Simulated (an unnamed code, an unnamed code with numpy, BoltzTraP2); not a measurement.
# ScHO2: Seebeck coefficient, 900 K against p-type doping, fitted and tested on a withheld row

System: ScHO2, 1 Sc, 1 H and 2 O in the cell, space group R-3m. Cell as run: a = 4.830, b = 4.830, c = 4.830 Å, angles 38.4, 38.4, 38.4°, 4 atoms. From the study “ScHO2: band edges, effective masses and transport”.

Method: DFT PBEsol+D3(BJ), scalar-relativistic, plane waves, PAW (unnamed code). Settings shared by all rows: cutoff 420 eV. Semilocal functionals usually give gaps that are too small, and light masses that are too light along with them.

Boltzmann transport in rigid bands with a constant relaxation time, without phonon drag. Mean of the diagonal.

The table, with one value held back:

| p-type doping (cm⁻³) | Seebeck coefficient, 900 K (μV/K) |
| --- | --- |
| 1.000e17 | 1024.4 |
| 1.000e18 | 826.0 |
| 3.000e18 | 731.4 |
| 1.000e19 | 627.6 |
| 3.000e19 | 533.1 |
| 1.000e20 | ? |
| 3.000e20 | 335.8 |
| 1.000e21 | 235.3 |

**Question.** Fit the rows given and predict the Seebeck coefficient, 900 K at p-type doping = 1.000e20 cm⁻³.

**Law.** For a non-degenerate semiconductor the Seebeck coefficient moves by (k/e) ln 10 = 198 μV/K for each decade of carriers, a straight line in log10 n. Only rows with |S| over 200 μV/K (a picked bound, near the onset of degeneracy) and past any maximum of |S| are used. In symbols, S = c0 + c1 log10 n, with Seebeck coefficient, 900 K in μV/K.

**Fit.** Least squares on 7 rows: the means are 19.0616 for log10 n and 616.229 for the value; the sums about the means are Sxx = 11.656 and Sxy = -2302.05. So c1 = Sxy/Sxx = -197.498 and c0 = 616.229 − c1 × 19.0616 = 4380.86.

| p-type doping (cm⁻³) | log10 n | computed | fit | computed − fit |
| --- | --- | --- | --- | --- |
| 1.000e17 | 17 | 1024.4 | 1023.39 | 1.01 |
| 1.000e18 | 18 | 826.0 | 825.90 | 0.10 |
| 3.000e18 | 18.477 | 731.4 | 731.69 | -0.29 |
| 1.000e19 | 19 | 627.6 | 628.40 | -0.80 |
| 3.000e19 | 19.477 | 533.1 | 534.19 | -1.09 |
| 3.000e20 | 20.477 | 335.8 | 336.69 | -0.89 |
| 1.000e21 | 21 | 235.3 | 233.40 | 1.90 |

The slope is -197 μV/K a decade, 100 % of the non-degenerate 198.

**Prediction.** At p-type doping = 1.000e20 cm⁻³, log10 n = 20, so the law predicts 430.90 μV/K. The computed value is 429.6 μV/K, 1.30 below the prediction (0.3 % of it). The row lies between fitted rows, so this is an interpolation. The miss is 1.3 times the rms residual of the fit, 1.02.

Wall times in the study that this comes from, which may hold more runs than are used here (unnamed code, PBEsol+D3(BJ), ScHO2, 4 atoms, cutoff 420 eV), all on 2 threads of Arm Neoverse V1, shared host:

| run | k-mesh | dense mesh | runs | wall time |
| --- | --- | --- | --- | --- |
| SCF | 6×6×6 | – | 1 | 0.84 s |
| cell relaxation | 9×9×9 | – | 2 | 4 to 15 s each |
| SCF, dense-mesh levels and bands, from a saved state | 9×9×9 | 15×15×15 | 1 | 6.8 s |
| SCF and states at listed k-points, from a saved state | 9×9×9 | – | 3 | 2.5 to 3.7 s each |

[Hosts, paths, dates, database ids (printed as entryN), source tags and the programs' standing remarks are cut or masked in the printed files.]
